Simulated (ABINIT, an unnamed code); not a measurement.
# GaP (F-43m): response to strain, field and displacements

Aim: elastic and dielectric response of GaP (F-43m).

Main program and level: ABINIT 10.8.3; DFT LDA, scalar-relativistic, plane waves, HGH norm-conserving pseudopotentials.

### 1. The starting structure

The structure is cubic, space group F-43m (No. 216). Conventional cell: a = 5.450 Å, b = 5.450 Å, c = 5.450 Å, α = 90.00°, β = 90.00°, γ = 90.00°. Nearest to Ga lie 4 P at 2.36 Å. Nearest to P lie 4 Ga at 2.36 Å. Farther neighbours are not listed.

### 2. A first look

A first run with smearing and empty bands tells whether the crystal has a gap, which decides between fixed occupations and smearing later on.

probe.abi reads:

```
# ground state
tolvrs 1.0d-08
prtden 1
prtwf 1

# basis, mesh and filling
ecut 31.0
ecutsm 3.0
ixc 7
ngkpt 6 6 6
nshiftk 1
shiftk 0.0 0.0 0.0
istwfk *1
occopt 7
tsmear 0.005
nband 9
nstep 100
diemac 9.0
prtebands 0
prtgsr 0
useylm 1

# cell and atoms
acell 3*1.0 Angstrom
rprim 
    -2.72525 0.0 2.72525
    0.0 2.72525 2.72525
    -2.72525 2.72525 0.0
ntypat 2
znucl 31 15
natom 2
typat 1 2
xred 
    0.0 0.0 0.0
    0.25 0.25 0.25
pp_dirpath "./pseudo"
pseudos "Ga.hgh, P.hgh"
```

The run is started by

```console
$ OMP_NUM_THREADS=1 mpirun -n 2 abinit probe.abi > probe.log
```

Numbers of over 12 decimals in the logs are rounded to 6 here.

probe.abo, the main output file:

```text
[banners, grids, parts of the stress and lines that vanish by symmetry left out]
- input  file    -> probe.abi
- output file    -> probe.abo
- root for input  files -> probei
[...]
Symmetries : space group F-4 3 m (#216); Bravais cF (face-center cubic)
[...]
mpw =        2285          nfft =       64000          nkpt =          16
[...]
== DATASET  1 ==================================================================
[...]
cutoff_energies: {ecut:  31.0, pawecutdg:  -1.0, }
[...]
Exchange-correlation functional for the present dataset will be:
  LDA: Perdew-Wang 92 LSD fit to Ceperley-Alder data - ixc=7
[...]
ETOT  1  -8.877245    -8.877E+00 1.941E-02 2.503E+02
 ETOT  2  -8.913462    -3.622E-02 1.155E-03 2.256E+01
 ETOT  3  -8.916910    -3.448E-03 4.499E-04 4.247E-01
 ETOT  4  -8.916946    -3.625E-05 1.432E-05 3.790E-03
 ETOT  5  -8.916946    -1.736E-07 5.361E-06 2.368E-05
 ETOT  6  -8.916946    -1.340E-09 2.313E-06 5.642E-07
 ETOT  7  -8.916946    -1.894E-11 3.594E-06 1.426E-08
 ETOT  8  -8.916946    -8.811E-13 3.986E-07 4.671E-11
 At SCF step    8       vres2   =  4.67E-11 < tolvrs=  1.00E-08 =>converged.
[...]
sigma(1 1)=  1.94566353E-04  sigma(3 2)=  0.00000000E+00
  sigma(2 2)=  1.94566353E-04  sigma(3 1)=  0.00000000E+00
  sigma(3 3)=  1.94566353E-04  sigma(2 1)=  0.00000000E+00
[...]
convergence: {deltae: -8.811E-13, res2:  4.671E-11, residm:  3.986E-07, diffor: null, }
etotal    :  -8.91694633E+00
[...]
sigma(1 1)=  1.94566353E-04  sigma(3 2)=  0.00000000E+00
  sigma(2 2)=  1.94566353E-04  sigma(3 1)=  0.00000000E+00
  sigma(3 3)=  1.94566353E-04  sigma(2 1)=  0.00000000E+00
[...]
- sigma(1 1)=  5.72433974E+00  sigma(3 2)=  0.00000000E+00
- sigma(2 2)=  5.72433974E+00  sigma(3 1)=  0.00000000E+00
- sigma(3 3)=  5.72433974E+00  sigma(2 1)=  0.00000000E+00
[...]
fcart     -0.0000000000E+00 -0.0000000000E+00 -0.0000000000E+00
           strten      1.9456635316E-04  1.9456635316E-04  1.9456635316E-04
================================================================================

[key lines of the parts left out:]
pressure_GPa:  -5.7243E+00
```

The job ended after 4.3 s (2 MPI ranks of Arm Neoverse V2, shared host; 8.5 s of CPU time).

This step gave:

- volume per atom: 20.24 Å³
- pressure: -5.724 GPa
- gap on the k-mesh: 1.583 eV

A gap of 1.6 eV opens on this mesh, so the crystal is taken as an insulator.

### 3. Relaxing the cell and atoms

The harmonic expansion needs vanishing forces, and a free crystal bears no stress, so cell and atoms are brought to rest. Stress is more sensitive to the basis than forces are: the last 3 Ha under the cutoff are smoothed with ecutsm.

relax.abi reads:

```
# relaxation
ionmov 2
optcell 2
dilatmx 1.08
ntime 40
tolmxf 1.0d-05
tolvrs 1.0d-14
prtwf 0
prtden 0
chksymtnons 0

# basis, mesh and filling
ecut 31.0
ecutsm 3.0
ixc 7
ngkpt 8 8 8
nshiftk 1
shiftk 0.0 0.0 0.0
istwfk *1
occopt 1
nband 4
nstep 100
diemac 9.0
prtebands 0
prtgsr 0
useylm 1

# cell and atoms
acell 3*1.0 Angstrom
rprim 
    -2.72525 0.0 2.72525
    0.0 2.72525 2.72525
    -2.72525 2.72525 0.0
ntypat 2
znucl 31 15
natom 2
typat 1 2
xred 
    0.0 0.0 0.0
    0.25 0.25 0.25
pp_dirpath "./pseudo"
pseudos "Ga.hgh, P.hgh"
```

The run is started by

```console
$ OMP_NUM_THREADS=1 mpirun -n 2 abinit relax.abi > relax.log
```

relax.abo, the main output file:

```text
[banners, grids, parts of the stress and lines that vanish by symmetry left out]
- input  file    -> relax.abi
- output file    -> relax.abo
- root for input  files -> relaxi
[...]
Symmetries : space group F-4 3 m (#216); Bravais cF (face-center cubic)
[...]
mpw =        2874          nfft =       64000          nkpt =          29
[...]
== DATASET  1 ==================================================================
[...]
cutoff_energies: {ecut:  31.0, pawecutdg:  -1.0, }
[...]
Exchange-correlation functional for the present dataset will be:
  LDA: Perdew-Wang 92 LSD fit to Ceperley-Alder data - ixc=7
[...]
ETOT  1  -8.878154    -8.878E+00 2.254E-02 2.550E+02
 ETOT  2  -8.913644    -3.549E-02 4.211E-05 2.481E+01
 ETOT  3  -8.917451    -3.806E-03 5.713E-05 3.756E-01
 ETOT  4  -8.917481    -2.999E-05 2.132E-07 4.375E-03
 ETOT  5  -8.917481    -1.986E-07 4.110E-09 1.399E-05
[...]
At SCF step   10       vres2   =  2.73E-15 < tolvrs=  1.00E-14 =>converged.
[...]
sigma(1 1)=  1.95082619E-04  sigma(3 2)=  0.00000000E+00
  sigma(2 2)=  1.95082619E-04  sigma(3 1)=  0.00000000E+00
  sigma(3 3)=  1.95082619E-04  sigma(2 1)=  0.00000000E+00
[...]
convergence: {deltae:  1.847E-13, res2:  2.730E-15, residm:  6.706E-17, diffor: null, }
etotal    :  -8.91748075E+00
[...]
ETOT  1  -8.918212    -8.918E+00 3.558E-05 8.858E-01
[...]
At SCF step    9       vres2   =  4.85E-16 < tolvrs=  1.00E-14 =>converged.
[...]
sigma(1 1)=  1.53639563E-04  sigma(3 2)=  0.00000000E+00
  sigma(2 2)=  1.53639563E-04  sigma(3 1)=  0.00000000E+00
  sigma(3 3)=  1.53639563E-04  sigma(2 1)=  0.00000000E+00
[...]
convergence: {deltae:  3.197E-14, res2:  4.851E-16, residm:  1.502E-20, diffor: null, }
etotal    :  -8.91831383E+00
[...]
ETOT  1  -8.918398    -8.918E+00 2.411E-03 9.678E+00
[...]
At SCF step    9       vres2   =  2.74E-15 < tolvrs=  1.00E-14 =>converged.
[...]
sigma(1 1)= -1.91686089E-05  sigma(3 2)=  0.00000000E+00
  sigma(2 2)= -1.91686089E-05  sigma(3 1)=  0.00000000E+00
  sigma(3 3)= -1.91686089E-05  sigma(2 1)=  0.00000000E+00
[...]
convergence: {deltae:  1.883E-13, res2:  2.741E-15, residm:  1.206E-19, diffor: null, }
etotal    :  -8.91945913E+00
[...]
ETOT  1  -8.919461    -8.919E+00 3.477E-10 1.103E-01
[...]
At SCF step    8       vres2   =  3.16E-15 < tolvrs=  1.00E-14 =>converged.
[...]
sigma(1 1)=  1.44854548E-06  sigma(3 2)=  0.00000000E+00
  sigma(2 2)=  1.44854548E-06  sigma(3 1)=  0.00000000E+00
  sigma(3 3)=  1.44854548E-06  sigma(2 1)=  0.00000000E+00
[...]
convergence: {deltae:  4.281E-13, res2:  3.155E-15, residm:  7.210E-19, diffor: null, }
etotal    :  -8.91947356E+00
[...]
ETOT  1  -8.919474    -8.919E+00 3.326E-10 5.492E-04
[...]
ETOT  6  -8.919474    -3.304E-13 1.126E-17 1.560E-12
 ETOT  7  -8.919474     3.091E-13 3.173E-19 6.150E-15
 At SCF step    7       vres2   =  6.15E-15 < tolvrs=  1.00E-14 =>converged.
[...]
sigma(1 1)=  1.15512262E-08  sigma(3 2)=  0.00000000E+00
  sigma(2 2)=  1.15512262E-08  sigma(3 1)=  0.00000000E+00
  sigma(3 3)=  1.15512262E-08  sigma(2 1)=  0.00000000E+00
[...]
convergence: {deltae:  3.091E-13, res2:  6.150E-15, residm:  3.173E-19, diffor: null, }
etotal    :  -8.91947365E+00
[...]
At Broyd/MD step   5, gradients are converged :
[...]
sigma(1 1)=  1.15512262E-08  sigma(3 2)=  0.00000000E+00
  sigma(2 2)=  1.15512262E-08  sigma(3 1)=  0.00000000E+00
  sigma(3 3)=  1.15512262E-08  sigma(2 1)=  0.00000000E+00
[...]
- sigma(1 1)=  3.39848808E-04  sigma(3 2)=  0.00000000E+00
- sigma(2 2)=  3.39848808E-04  sigma(3 1)=  0.00000000E+00
- sigma(3 3)=  3.39848808E-04  sigma(2 1)=  0.00000000E+00
[...]
fcart     -0.0000000000E+00 -0.0000000000E+00 -0.0000000000E+00
           strten      1.1551226214E-08  1.1551226214E-08  1.1551226214E-08
================================================================================

[key lines of the parts left out:]
pressure_GPa:  -3.3985E-04
Total energy (etotal) [Ha]= -8.91947364501954E+00
```

The job ended after 18 s (2 MPI ranks).

Relaxation path:

```csv
step,energy less that of the first step (eV),largest force (eV/Å),volume (Å³)
1,0.0000,0.0000,40.48
2,-0.0227,0.0000,39.77
3,-0.0538,0.0000,37.42
4,-0.0542,0.0000,37.66
5,-0.0542,0.0000,37.64
```

```csv
"conventional cell, symmetrised",before,after,change
a (Å),5.450,5.320,-2.4 %
b (Å),5.450,5.320,-2.4 %
c (Å),5.450,5.320,-2.4 %
volume (Å³/atom),20.24,18.82,-7.0 %
```

The relaxed structure:

```
Ga P
1.0
    -2.66006    0.00000    2.66006
     0.00000    2.66006    2.66006
    -2.66006    2.66006    0.00000
Ga P
1 1
Direct
  0.00000 0.00000 0.00000
  0.25000 0.25000 0.25000
```

This step gave:

```
volume per atom : 18.82 Å³
pressure        : -3.40e-4 GPa
```

The volume changes by -7.0 % in this run and stands -7.0 % from the first cell.

### 4. Ground state

First-order wavefunctions inherit every error of the ground state, hence the very tight tolvrs. The mesh is shifted off Γ, since shifted meshes converge sums over the zone faster. ecutsm smooths the kinetic energy at the cutoff, which the strain response needs since the basis changes with the cell.

gs.abi reads:

```
# ground state
tolvrs 1.0d-16
prtden 1
prtwf 1

# basis, mesh and filling
ecut 31.0
ecutsm 3.0
ixc 7
ngkpt 6 6 6
nshiftk 4
shiftk 
    0.5 0.5 0.5
    0.5 0.0 0.0
    0.0 0.5 0.0
    0.0 0.0 0.5
istwfk *1
occopt 1
nband 4
nstep 100
diemac 9.0
prtebands 0
prtgsr 0
useylm 1

# cell and atoms
acell 3*1.0 Angstrom
rprim 
    -2.660061704 0.0 2.660061704
    0.0 2.660061704 2.660061704
    -2.660061704 2.660061704 0.0
ntypat 2
znucl 31 15
natom 2
typat 1 2
xred 
    0.0 0.0 0.0
    0.25 0.25 0.25
pp_dirpath "./pseudo"
pseudos "Ga.hgh, P.hgh"
```

The run is started by

```console
$ OMP_NUM_THREADS=1 mpirun -n 2 abinit gs.abi > gs.log
```

gs.abo, the main output file:

```text
[banners, grids, parts of the stress and lines that vanish by symmetry left out]
- input  file    -> gs.abi
- output file    -> gs.abo
- root for input  files -> gsi
[...]
Symmetries : space group F-4 3 m (#216); Bravais cF (face-center cubic)
[...]
mpw =        2115          nfft =       46656          nkpt =          28
[...]
== DATASET  1 ==================================================================
[...]
cutoff_energies: {ecut:  31.0, pawecutdg:  -1.0, }
[...]
Exchange-correlation functional for the present dataset will be:
  LDA: Perdew-Wang 92 LSD fit to Ceperley-Alder data - ixc=7
[...]
ETOT  1  -8.876847    -8.877E+00 2.835E-02 1.771E+02
 ETOT  2  -8.917140    -4.029E-02 3.594E-06 1.228E+01
 ETOT  3  -8.919531    -2.391E-03 3.511E-05 2.974E-01
 ETOT  4  -8.919566    -3.455E-05 2.980E-07 2.046E-03
 ETOT  5  -8.919566    -1.592E-07 1.451E-09 2.861E-05
[...]
ETOT 10  -8.919566     5.027E-13 3.370E-19 9.882E-16
 ETOT 11  -8.919566     1.332E-13 8.985E-21 1.783E-18
 At SCF step   11       vres2   =  1.78E-18 < tolvrs=  1.00E-16 =>converged.
[...]
sigma(1 1)=  1.69842554E-08  sigma(3 2)=  0.00000000E+00
  sigma(2 2)=  1.69842554E-08  sigma(3 1)=  0.00000000E+00
  sigma(3 3)=  1.69842554E-08  sigma(2 1)=  0.00000000E+00
[...]
convergence: {deltae:  1.332E-13, res2:  1.783E-18, residm:  8.985E-21, diffor: null, }
etotal    :  -8.91956575E+00
[...]
sigma(1 1)=  1.69842554E-08  sigma(3 2)=  0.00000000E+00
  sigma(2 2)=  1.69842554E-08  sigma(3 1)=  0.00000000E+00
  sigma(3 3)=  1.69842554E-08  sigma(2 1)=  0.00000000E+00
[...]
- sigma(1 1)=  4.99694045E-04  sigma(3 2)=  0.00000000E+00
- sigma(2 2)=  4.99694045E-04  sigma(3 1)=  0.00000000E+00
- sigma(3 3)=  4.99694045E-04  sigma(2 1)=  0.00000000E+00
[...]
fcart     -0.0000000000E+00 -0.0000000000E+00 -0.0000000000E+00
           strten      1.6984255391E-08  1.6984255391E-08  1.6984255391E-08
================================================================================

[key lines of the parts left out:]
pressure_GPa:  -4.9969E-04
```

Elapsed: 3.5 s, on 2 MPI ranks.

This step gave:

- pressure: -5.00e-4 GPa

The cell stands at -5.0e-4 GPa, close enough for phonons.

### 5. Empty bands

Empty bands on the ground state's density check that the gap assumed so far is there in this cell.

gap.abi reads:

```
# empty bands on the ground state's density
iscf -2
getden_filepath "gso_DEN"
tolwfr 1.0d-12
nbdbuf 2
prtwf 0

# basis, mesh and filling
ecut 31.0
ecutsm 3.0
ixc 7
ngkpt 12 12 12
nshiftk 1
shiftk 0.0 0.0 0.0
istwfk *1
occopt 1
nband 8
nstep 100
diemac 9.0
prtebands 0
prtgsr 0
useylm 1

# cell and atoms
acell 3*1.0 Angstrom
rprim 
    -2.660061704 0.0 2.660061704
    0.0 2.660061704 2.660061704
    -2.660061704 2.660061704 0.0
ntypat 2
znucl 31 15
natom 2
typat 1 2
xred 
    0.0 0.0 0.0
    0.25 0.25 0.25
pp_dirpath "./pseudo"
pseudos "Ga.hgh, P.hgh"
```

The run is started by

```console
$ OMP_NUM_THREADS=1 mpirun -n 2 abinit gap.abi > gap.log
```

gap.abo, the main output file:

```text
[banners, grids, parts of the stress and lines that vanish by symmetry left out]
- input  file    -> gap.abi
- output file    -> gap.abo
- root for input  files -> gapi
[...]
Symmetries : space group F-4 3 m (#216); Bravais cF (face-center cubic)
[...]
mpw =        2121          nfft =       46656          nkpt =          72
[...]
== DATASET  1 ==================================================================
[...]
cutoff_energies: {ecut:  31.0, pawecutdg:  -1.0, }
[...]
Exchange-correlation functional for the present dataset will be:
  LDA: Perdew-Wang 92 LSD fit to Ceperley-Alder data - ixc=7
[...]
-outvars: echo values of variables after computation
            acell      1.8897261259E+00  1.8897261259E+00  1.8897261259E+00 Bohr
================================================================================
```

Wall time 6.4 s (2 MPI ranks).

Numbers from this step:

```yaml
gap_on_the_k_mesh: 1.434 eV
```

In this cell the gap on the mesh is 1.4 eV, indirect (smallest direct 2.4 eV), so fixed occupations hold.

[end of part 1 of 3]

[Host names and launcher messages were left out of these logs when they were recorded.]

[Logs are printed without paths, hosts, clocks, repeated set-up lines and the standing remarks that a program may print on its own settings, such as how far it seeks lower states.]

[Hosts, paths, dates, database ids (printed as entryN), source tags and the programs' standing remarks are cut or masked in the printed files.]
